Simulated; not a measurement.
# Bands by layer and vacuum level of trilayer CaHBr

Wanted: the bands by layer, the work function or ionisation potential, and valence spectra of trilayer CaHBr.

Method: DFT, PBEsol, plane-wave PAW, default files, scalar-relativistic.

## (1) The starting structure

The structure is tetragonal, space group P4/nmm (No. 129). The conventional cell has a = 3.858 Å, b = 3.858 Å, c = 7.911 Å, α = 90.00°, β = 90.00°, γ = 90.00°. Nearest to Br lie 5 Ca at 3.11 to 3.72 Å and 4 H at 3.25 Å. Nearest to Ca lie 4 H at 2.22 Å and 5 Br at 3.11 to 3.72 Å and 4 Ca at 3.51 Å. H has 4 Ca at 2.22 Å nearest. Farther neighbours and most contacts between anions are not listed.

## (2) The crystal that the slab is cut from

The crystal itself, as given and without relaxation, is the reference for what the surface changes.

File input.yaml:

```yaml
crystal:
  lattice:
    - [3.858, 0.0, 0.0]
    - [0.0, 3.858, 0.0]
    - [0.0, 0.0, 7.911]
  atoms:
    - { symbol: Br, position: [0.5, 0.0, 0.33] }
    - { symbol: Br, position: [0.0, 0.5, 0.67] }
    - { symbol: Ca, position: [0.5, 0.0, 0.86] }
    - { symbol: Ca, position: [0.0, 0.5, 0.14] }
    - { symbol: H, position: [0.5, 0.5, 0.0] }
    - { symbol: H, position: [0.0, 0.0, 0.0] }
kpoints:
  mp_grid: { grid: [6, 6, 4] }
scf:
  occupations: { method: fermi_dirac, width: 0.02 }
  n_extra_bands: 4
hamiltonian:
  xc: pbesol
  pseudopotentials: { kind: paw }
output:
  forces: true
  stress: true
```

Launch:

```
> dft run input.yaml --threads 2 --pin off --max-ram 6144MiB --backend cpu --events-out ev --progress --plain --runs-dir out
```

Numbers of over 12 decimals in the logs are rounded to 6 here.

Output:

```text
scf.n_extra_bands = 4 over 18 filled bands (N_el = 36.0): the run solves 22 bands
Engine: dft, aarch64-unknown-linux-gnu
Pseudopotentials: kind: paw
Pseudopotential: Br, paw, valence charge 7, recommended cutoff 420 eV (normal), Br.paw
Pseudopotential: Ca, paw, valence charge 10, recommended cutoff 420 eV (normal), Ca.paw
Pseudopotential: H, paw, valence charge 1, recommended cutoff 420 eV (normal), H.paw
Functional definition: PBEsol
  exchange = pbesol_x
  correlation = pbesol_c
Crystal: 6 atoms, lattice volume = 117.749 Å³
Basis set: ecut = 420 eV, 2323 PW (Γ), exchange–correlation on 54×54×108 points (8 copies of the dense FFT grid, shifted against one another)
Bands: 22, of which v1, the nominal top of the filled ones, is band 18 counted from 1 (17 counted from 0)
Symmetry: 16 space group operations
Space group: P4/nmm (ITA 129), of the structure as read, at distance tolerance 4.9e-5 Å
k-points: 30 of 144
Non-local potential: Br, projectors of the file, l = 0: 2, l = 1: 2, l = 2: 2
Non-local potential: Ca, projectors of the file, l = 0: 3, l = 1: 2, l = 2: 2
Non-local potential: H, projectors of the file, l = 0: 2, l = 1: 1
PAW form: soft (Blöchl's): semilocal exchange-correlation on the pseudo side does not see the compensation charge
PAW frozen core: Br, regenerated for the run's functional, and the local potential with it (the file was generated under x = pbe(κ = 0.804, μ = 0.219515), c = pbe(β = 0.066725))
PAW frozen core: Ca, regenerated for the run's functional, and the local potential with it (the file was generated under x = pbe(κ = 0.804, μ = 0.219515), c = pbe(β = 0.066725))
PAW one-centre angular grid: Br, 110 points (default); XC on 64 Gauss nodes
PAW one-centre angular grid: Ca, 110 points (default); XC on 64 Gauss nodes
PAW one-centre angular grid: H, 110 points (default); XC on 64 Gauss nodes
Initial density: superposition of atomic densities (neutral atoms: chi_scale 0, normalization atom), corrected by the library's trained network
Initial wavefunctions: pseudopotential atomic-orbital guess
Functional: x = pbesol(κ = 0.804, μ = 0.123457), c = pbesol(β = 0.046)
SCF iter   1: F=—  HF=-9099.713092 eV  |F-HF|=—  |Δ(HF+E_count)|=         —  Δρ=4.83e-3  dr2=2.28e-2  ethr=1.77e-3  ⟨swp⟩=9.1  Hψ=3925  notcnv=0
preconditioner: auto → none  [insulator: Δε(μ)=3.517 eV  Ē_g=8.705 eV  σ=0.020 eV  W_gap=1.00  n_scr=16 (ndim 8)  ℏωp=15.3 eV  f_vac=0.002  D(μ)=0.00/eV (n_scr^D=0)  ε∞_Penn≈4.1]
SCF iter   2: F=—  HF=-9099.706112 eV  |F-HF|=—  |Δ(HF+E_count)|=   6.98e-3  Δρ=1.71e-3  dr2=2.23e-3  ethr=6.33e-5  ⟨swp⟩=2.2  Hψ=1262  notcnv=0
SCF iter   3: F=—  HF=-9099.705757 eV  |F-HF|=—  |Δ(HF+E_count)|=   3.55e-4  Δρ=2.97e-4  dr2=6.46e-5  ethr=6.18e-6  ⟨swp⟩=2.2  Hψ=1078  notcnv=0
SCF iter   4: F=—  HF=-9099.705786 eV  |F-HF|=—  |Δ(HF+E_count)|=   2.88e-5  Δρ=8.05e-5  dr2=3.40e-6  ethr=1.79e-7  ⟨swp⟩=2.2  Hψ=1102  notcnv=0
SCF iter   5: F=—  HF=-9099.705789 eV  |F-HF|=—  |Δ(HF+E_count)|=   2.60e-6  Δρ=1.54e-5  dr2=1.02e-6  ethr=9.45e-9  ⟨swp⟩=2.4  Hψ=1066  notcnv=0
SCF iter   6: F=—  HF=-9099.705789 eV  |F-HF|=—  |Δ(HF+E_count)|=   1.14e-7  Δρ=8.09e-6  dr2=3.35e-7  ethr=2.83e-9  ⟨swp⟩=2.0  Hψ=895  notcnv=0
SCF iter   7: F=-9099.705789 eV  HF=-9099.705789 eV  |F-HF|=2.38e-9  |Δ(HF+E_count)|=   7.31e-8  Δρ=2.17e-6  dr2=7.59e-9  ethr=2.78e-10  ⟨swp⟩=3.2  Hψ=2571  notcnv=0
SCF 1 converged in 7 iterations: F = -9099.705789 eV  dr2 = 7.59e-9
  greatest PAW one-centre occupation: 0.995 electrons in one spin orbital (limit 2), on the Ca atom at site 3 (counted from 0), in its partial waves of l = 0
SCF converged after 7 iterations
Free energy (F): -9099.705789 eV
Harris-Foulkes:  -9099.705789 eV  (|F-HF|=2.38e-9)
Internal energy: -9099.705789 eV  (E = F + TS)
E sigma→0 (E₀):  -9099.705789 eV
Fermi energy:    6.025013 eV
--- Per-component energies (eV) ---
  E_band       = -324.041275
  E_kinetic    = 850.995208
  E_local      = -2077.785053  (includes V_loc(G=0)·N_el)
  E_nonlocal   = 272.701479
  E_hartree    = 679.009991
  E_xc         = -814.211139
  E_vxc        = -573.807252  (∫ρ·V_xc dr)
  E_paw        = -6080.191437  (= ΣΔE_a)
  E_vpaw       = -154.165029  (= ΣTr[D̂ρ^β])
  E_aug_tail   = -0.002415  (compensation charges beyond the density's cutoff)
  E_ewald      = -1930.644551
  E_core_change = 0.422129  (= ΣΔE_core)
  E_smearing   = -0.000000  (= −TS)
  E_closure    = -0.000000  (closes the sum)
  Σ components = -9099.705789   (vs F -9099.705789, Δ=0.00e0)
--- Forces (eV/Å), atoms counted from 1 ---
  atom   1  Br     0.00000000     0.00000000    -0.62470788
  atom   2  Br     0.00000000     0.00000000     0.62470788
  atom   3  Ca     0.00000000     0.00000000    -1.13963288
  atom   4  Ca     0.00000000     0.00000000     1.13963288
  atom   5  H      0.00000000     0.00000000     0.00000000
  atom   6  H      0.00000000     0.00000000     0.00000000
  max |Σ_I F_I| component: 5.42e-20 eV/Å
--- Stress (GPa, compression-positive) ---
       -0.777380       0.000000       0.000000
        0.000000      -0.777380       0.000000
        0.000000       0.000000      -0.573952
  P = ⅓ Tr σ = -0.7096 GPa (-7.096 kbar)
```

Elapsed: 2.4 s, on 2 threads of Arm Neoverse V1, shared host; peak memory 0.38 GiB.

In the SCF lines HF is the Harris–Foulkes energy and dr2 the Hartree energy of the density residual, in eV; the loop may stop once dr2 is under the threshold and the program's other checks hold. Hψ counts applications of the Hamiltonian.

This step gave:

| Item | Value |
| --- | --- |
| free energy | -9099.7058 eV |
| Fermi energy | 6.025 eV |
| gap by band count | 3.567 eV |
| symmetry operations | 16 |
| pressure | -0.7096 GPa |

Forces of up to 1.14 eV/Å remain, so this geometry is not at rest at this level.

## (3) Relaxing the atoms

System of this step: CaHBr. The cell holds 18 atoms: 6 Br, 6 Ca and 6 H. Its edges and angles: a = 3.858 Å, b = 3.858 Å, c = 36.043 Å, α = 90.0°, β = 90.0°, γ = 90.0°. It derives from CaHBr. How the cell was made: sheets cut from a layered crystal; 3 sheets. Regions: L1, 1 atom (1 Br); L2, 1 atom (1 Ca); L3, 2 atoms (2 H); mid, 4 atoms (2 Ca and 2 H); rest, 10 atoms (3 Ca, 5 Br and 2 H). Vacuum lies along c.

The cut or typed positions aren't at rest, and spectra shift with geometry, so the relaxation comes first. A dispersion term is on, which sets the spacing of the sheets.

File input.yaml:

```yaml
crystal:
  lattice:
    - [3.858, 0.0, 0.0]
    - [0.0, 3.858, 0.0]
    - [0.0, 0.0, 36.04326]
  atoms:
    - { symbol: Br, position: [0.5, 0.0, 0.791916713] }
    - { symbol: Ca, position: [0.0, 0.5, 0.750214326] }
    - { symbol: H, position: [0.5, 0.5, 0.719486251] }
    - { symbol: H, position: [0.0, 0.0, 0.719486251] }
    - { symbol: Ca, position: [0.5, 0.0, 0.688758176] }
    - { symbol: Br, position: [0.0, 0.5, 0.647055788] }
    - { symbol: Br, position: [0.5, 0.0, 0.572430463] }
    - { symbol: Ca, position: [0.0, 0.5, 0.530728075] }
    - { symbol: H, position: [0.5, 0.5, 0.5] }
    - { symbol: H, position: [0.0, 0.0, 0.5] }
    - { symbol: Ca, position: [0.5, 0.0, 0.469271925] }
    - { symbol: Br, position: [0.0, 0.5, 0.427569537] }
    - { symbol: Br, position: [0.5, 0.0, 0.352944212] }
    - { symbol: Ca, position: [0.0, 0.5, 0.311241824] }
    - { symbol: H, position: [0.5, 0.5, 0.280513749] }
    - { symbol: H, position: [0.0, 0.0, 0.280513749] }
    - { symbol: Ca, position: [0.5, 0.0, 0.249785674] }
    - { symbol: Br, position: [0.0, 0.5, 0.208083287] }
kpoints:
  mp_grid: { grid: [6, 6, 1] }
scf:
  occupations: { method: fermi_dirac, width: 0.02 }
  n_extra_bands: 14
hamiltonian:
  xc: pbesol
  pseudopotentials: { kind: paw }
  dispersion: d3bj
output:
  forces: true
  write_potential: true
  volumetric_format: []
relax:
  f_tol: 0.03
  max_steps: 45
```

Output:

```text
[...]
Crystal: 18 atoms, lattice volume = 536.474 Å³
Basis set: ecut = 420 eV, 10585 PW (Γ), exchange–correlation on 54×54×486 points (8 copies of the dense FFT grid, shifted against one another)
Bands: 68, of which v1, the nominal top of the filled ones, is band 54 counted from 1 (53 counted from 0)
Symmetry: 16 space group operations
[...]
k-points: 10 of 36
[...]
SCF iter   1: F=—  HF=-27302.414810 eV  |F-HF|=—  |Δ(HF+E_count)|=         —  Δρ=4.00e-3  dr2=7.60e-2  ethr=1.77e-3  ⟨swp⟩=17.5  Hψ=4677  notcnv=0
[...]
SCF iter   6: F=-27302.392118 eV  HF=-27302.392118 eV  |F-HF|=5.71e-8  |Δ(HF+E_count)|=   1.88e-6  Δρ=1.08e-5  dr2=5.05e-7  ethr=6.55e-9  ⟨swp⟩=9.2  Hψ=5486  notcnv=0
SCF 1 converged in 6 iterations: F = -27302.392118 eV  dr2 = 5.05e-7
[...]
relax step   1: F+E_penalty+E_count = -27302.39211849 eV  Δ(F+E_penalty+E_count) = +0.000e0 eV  max|allowed force component| = 1.162e0 eV/Å  Δτ_max = 0.0000 Å  (6 SCF iters, dr2 threshold 2.25e-5 eV, accepted)
[...]
iter 1 solved again at ethr=1.85e-4 eV; its pass at ethr=3.10e-3 eV (dr2=2.00e-1 eV) is discarded
[...]
SCF iter   6: F=-27302.974663 eV  HF=-27302.974662 eV  |F-HF|=3.56e-7  |Δ(HF+E_count)|=   6.14e-6  Δρ=7.83e-6  dr2=3.77e-7  ethr=6.67e-9  ⟨swp⟩=11.9  Hψ=5558  notcnv=0
SCF 2 converged in 6 iterations: F = -27302.974663 eV  dr2 = 3.77e-7
  Residual-converged pass: ⟨swp⟩=1.1  Hψ=721  notcnv=0  max |occ|·‖R‖ = 6.9e-9 eV (tolerance 1.0e-8 eV)  dr2=3.77e-7  dr2_onsite=1.98e-8  max |Δocc| = 0.0e0
[...]
relax step   2: F+E_penalty+E_count = -27302.97466279 eV  Δ(F+E_penalty+E_count) = -5.825e-1 eV  max|allowed force component| = 2.956e-1 eV/Å  Δτ_max = 0.1987 Å  (6 SCF iters, dr2 threshold 8.43e-5 eV, accepted)
SCF iter   1: F=—  HF=-27303.108825 eV  |F-HF|=—  |Δ(HF+E_count)|=         —  Δρ=6.85e-3  dr2=2.60e-1  ethr=2.21e-3  ⟨swp⟩=6.7  Hψ=2247  notcnv=0  defer=28
[...]
SCF iter   6: F=-27303.067362 eV  HF=-27303.067361 eV  |F-HF|=8.77e-7  |Δ(HF+E_count)|=   8.19e-6  Δρ=1.14e-5  dr2=1.04e-6  ethr=5.06e-9  ⟨swp⟩=11.9  Hψ=6028  notcnv=0
SCF 3 converged in 6 iterations: F = -27303.067362 eV  dr2 = 1.04e-6
[...]
relax step   3: F+E_penalty+E_count = -27303.06736165 eV  Δ(F+E_penalty+E_count) = -9.270e-2 eV  max|allowed force component| = 4.891e-2 eV/Å  Δτ_max = 0.1928 Å  (6 SCF iters, dr2 threshold 5.46e-6 eV, accepted)
[...]
relax step   4: F+E_penalty+E_count = -27303.12774996 eV  Δ(F+E_penalty+E_count) = -6.039e-2 eV  max|allowed force component| = 8.002e-2 eV/Å  Δτ_max = 0.1950 Å  (8 SCF iters, accepted)
[...]
relax step   5: F+E_penalty+E_count = -27303.17948191 eV  Δ(F+E_penalty+E_count) = -5.173e-2 eV  max|allowed force component| = 5.475e-2 eV/Å  Δτ_max = 0.1930 Å  (8 SCF iters, accepted)
[...]
relax step   6: F+E_penalty+E_count = -27303.21452630 eV  Δ(F+E_penalty+E_count) = -3.504e-2 eV  max|allowed force component| = 1.657e-2 eV/Å  Δτ_max = 0.1951 Å  (6 SCF iters, dr2 threshold 1.40e-6 eV, accepted)
[...]
relax step   7: F+E_penalty+E_count = -27303.21452655 eV  Δ(F+E_penalty+E_count) = -2.476e-7 eV  max|allowed force component| = 1.656e-2 eV/Å  Δτ_max = 0.0000 Å  (3 SCF iters, accepted)
[...]
relax step   8: F+E_penalty+E_count = -27303.22347200 eV  Δ(F+E_penalty+E_count) = -8.945e-3 eV  max|allowed force component| = 1.272e-2 eV/Å  Δτ_max = 0.1786 Å  (8 SCF iters, accepted)
SCF iter   1: F=—  HF=-27303.226590 eV  |F-HF|=—  |Δ(HF+E_count)|=         —  Δρ=1.53e-3  dr2=1.29e-2  ethr=1.12e-4  ⟨swp⟩=6.0  Hψ=1604  notcnv=0  defer=76
[...]
SCF iter   7: F=-27303.223945 eV  HF=-27303.223945 eV  |F-HF|=7.28e-9  |Δ(HF+E_count)|=   5.30e-8  Δρ=1.49e-6  dr2=1.12e-8  ethr=9.26e-11  ⟨swp⟩=9.9  Hψ=4801  notcnv=0
SCF 9 converged in 7 iterations: F = -27303.223945 eV  dr2 = 1.12e-8
relax step   9: F+E_penalty+E_count = -27303.22394504 eV  Δ(F+E_penalty+E_count) = -4.730e-4 eV  max|allowed force component| = 6.541e-3 eV/Å  Δτ_max = 0.0341 Å  (7 SCF iters, accepted)
NSCF: frozen V_eff on 10 k-points
the band table was solved once a step of the walk had ended and its energy, with any forces and stress, was formed, with the checks that follow a solve (4343 applications of the Hamiltonian). They found nothing against the state; the energy, forces and stress were not computed again (output.eigenvalues in the input reference)
WARN: The output density's exchange-correlation potential varies sharply where the density is thin. Do not read a vacuum level from v_tot or v_xc, or from such a field of the output density. On a cell that repeats whose density bears no net charge and no dipole along the vacuum's axis use v_es (v_loc + v_h of the components); under efield.dipole_correction with no amplitude use v_es + v_field, which holds any externa [...]
SCF converged after 7 iterations
Free energy (F): -27303.223945 eV
[...]
Internal energy: -27303.223945 eV  (E = F + TS)
E sigma→0 (E₀):  -27303.223945 eV
Fermi energy:    2.393416 eV
[...]
--- Forces (eV/Å), atoms counted from 1 ---
  atom   1  Br     0.00000000     0.00000000    -0.00019177
  atom   2  Ca    -0.00000000     0.00000000     0.00156517
  atom   3  H      0.00000000     0.00000000     0.00021010
  atom   4  H     -0.00000000     0.00000000     0.00021010
  atom   5  Ca     0.00000000     0.00000000    -0.00153294
  atom   6  Br     0.00000000     0.00000000    -0.00540359
  atom   7  Br     0.00000000     0.00000000     0.00654114
  atom   8  Ca     0.00000000     0.00000000     0.00078631
  atom   9  H      0.00000000     0.00000000     0.00000000
  atom  10  H      0.00000000     0.00000000    -0.00000000
  atom  11  Ca     0.00000000     0.00000000    -0.00078631
  atom  12  Br     0.00000000     0.00000000    -0.00654114
  atom  13  Br     0.00000000     0.00000000     0.00540359
  atom  14  Ca     0.00000000     0.00000000     0.00153294
  atom  15  H      0.00000000     0.00000000    -0.00021010
  atom  16  H      0.00000000     0.00000000    -0.00021010
  atom  17  Ca    -0.00000000     0.00000000    -0.00156517
  atom  18  Br     0.00000000     0.00000000     0.00019177
  max |Σ_I F_I| component: 8.13e-20 eV/Å
--- Band table (eV; the first three rows and the last of 10) ---
  k-point 0: bands = [... 50 lower, 0.1331, 0.1343, 0.1744, 0.5812, 4.1969, 4.3889, 4.4805, 4.9912, ... 10 higher]
  k-point 1: bands = [... 50 lower, 0.2081, 0.2414, 0.4110, 0.5412, 4.6829, 4.7404, 4.8586, 4.8969, ... 10 higher]
  k-point 2: bands = [... 50 lower, 0.1404, 0.2201, 0.4250, 0.4406, 4.8290, 5.0556, 5.2337, 5.2407, ... 10 higher]
  k-point 9: bands = [... 50 lower, -0.5093, -0.5093, -0.4282, -0.4282, 4.5598, 4.5598, 4.9510, 4.9510, ... 10 higher]
--- Relaxed structure (9 steps of the walk, 9 accepted, 0 SCFs on fresh bases) ---
  F+E_penalty+E_count = -27303.22394504 eV   max|allowed force component| = 6.541e-3 eV/Å
  atoms:
    - { symbol: Br, position: [0.5, 0, 0.765255] }
    - { symbol: Ca, position: [0, 0.5, 0.729520] }
    - { symbol: H, position: [0.5, 0.5, 0.695443] }
    - { symbol: H, position: [0, 0, 0.695443] }
    - { symbol: Ca, position: [0.5, 0, 0.661153] }
    - { symbol: Br, position: [0, 0.5, 0.628397] }
    - { symbol: Br, position: [0.5, 0, 0.566930] }
    - { symbol: Ca, position: [0, 0.5, 0.534199] }
    - { symbol: H, position: [0.5, 0.5, 0.5] }
    - { symbol: H, position: [0, 0, 0.5] }
    - { symbol: Ca, position: [0.5, 0, 0.465801] }
    - { symbol: Br, position: [0, 0.5, 0.433070] }
    - { symbol: Br, position: [0.5, 0, 0.371603] }
    - { symbol: Ca, position: [0, 0.5, 0.338847] }
    - { symbol: H, position: [0.5, 0.5, 0.304557] }
    - { symbol: H, position: [0, 0, 0.304557] }
    - { symbol: Ca, position: [0.5, 0, 0.270480] }
    - { symbol: Br, position: [0, 0.5, 0.234745] }
```

The job ended after 1.9 min (2 threads; peak memory 0.95 GiB; 3.8 min of CPU time).

Relaxation path:

```csv
step,energy less that of the first step (eV),largest force component (eV/Å)
1,0.0000,1.1617
2,-0.5825,0.2956
3,-0.6752,0.0489
4,-0.7356,0.0800
5,-0.7874,0.0547
6,-0.8224,0.0166
7,-0.8224,0.0166
8,-0.8314,0.0127
9,-0.8318,0.0065
```

The run keeps the 16 symmetry operations that it works with, so distortions that break them were not tested.

The atoms that moved most (Å):

```csv
atom,dx,dy,dz,length
Ca5,0.000,0.000,-0.995,0.995
Ca14,0.000,0.000,0.995,0.995
Br1,0.000,0.000,-0.961,0.961
Br18,0.000,0.000,0.961,0.961
H16,0.000,0.000,0.867,0.867
H15,0.000,0.000,0.867,0.867
H3,0.000,0.000,-0.867,0.867
H4,0.000,0.000,-0.867,0.867
```

The relaxed structure:

```cif
data_structure
_symmetry_space_group_name_H-M 'P 1'
_symmetry_Int_Tables_number 1
_cell_length_a 3.8580
_cell_length_b 3.8580
_cell_length_c 36.0433
_cell_angle_alpha 90.000
_cell_angle_beta 90.000
_cell_angle_gamma 90.000
_cell_volume 536.47
loop_
_atom_site_label
_atom_site_type_symbol
_atom_site_fract_x
_atom_site_fract_y
_atom_site_fract_z
_atom_site_occupancy
Br1 Br 0.50000 0.00000 0.76526 1
Ca2 Ca 0.00000 0.50000 0.72952 1
H3 H 0.50000 0.50000 0.69544 1
H4 H 0.00000 0.00000 0.69544 1
Ca5 Ca 0.50000 0.00000 0.66115 1
Br6 Br 0.00000 0.50000 0.62840 1
Br7 Br 0.50000 0.00000 0.56693 1
Ca8 Ca 0.00000 0.50000 0.53420 1
H9 H 0.50000 0.50000 0.50000 1
H10 H 0.00000 0.00000 0.50000 1
Ca11 Ca 0.50000 0.00000 0.46580 1
Br12 Br 0.00000 0.50000 0.43307 1
Br13 Br 0.50000 0.00000 0.37160 1
Ca14 Ca 0.00000 0.50000 0.33885 1
H15 H 0.50000 0.50000 0.30456 1
H16 H 0.00000 0.00000 0.30456 1
Ca17 Ca 0.50000 0.00000 0.27048 1
Br18 Br 0.00000 0.50000 0.23474 1
```

This step gave:

```
free energy                                                         : -27303.2239 eV
Fermi energy                                                        : 2.393 eV
gap on the k-mesh                                                   : 3.616 eV
ionisation potential, upper face                                    : 6.536 eV
upper vacuum level less the lowest empty level (Kohn–Sham affinity) : 2.921 eV
ionisation potential, lower face                                    : 6.536 eV
```

The relaxation ends 46 meV an atom lower, with a largest force component of 0.0065 eV/Å.

[end of part 1 of 3]

[Logs are printed without paths, hosts, clocks, repeated set-up lines and the standing remarks that a program may print on its own settings, such as how far it seeks lower states.]

[Hosts, paths, dates, database ids (printed as entryN), source tags and the programs' standing remarks are cut or masked in the printed files.]

[Maps of the electrostatic potential energy from the program leave out the sawtooth potential of an applied field or a dipole correction, so their vacuum need not be flat; work functions include it.]
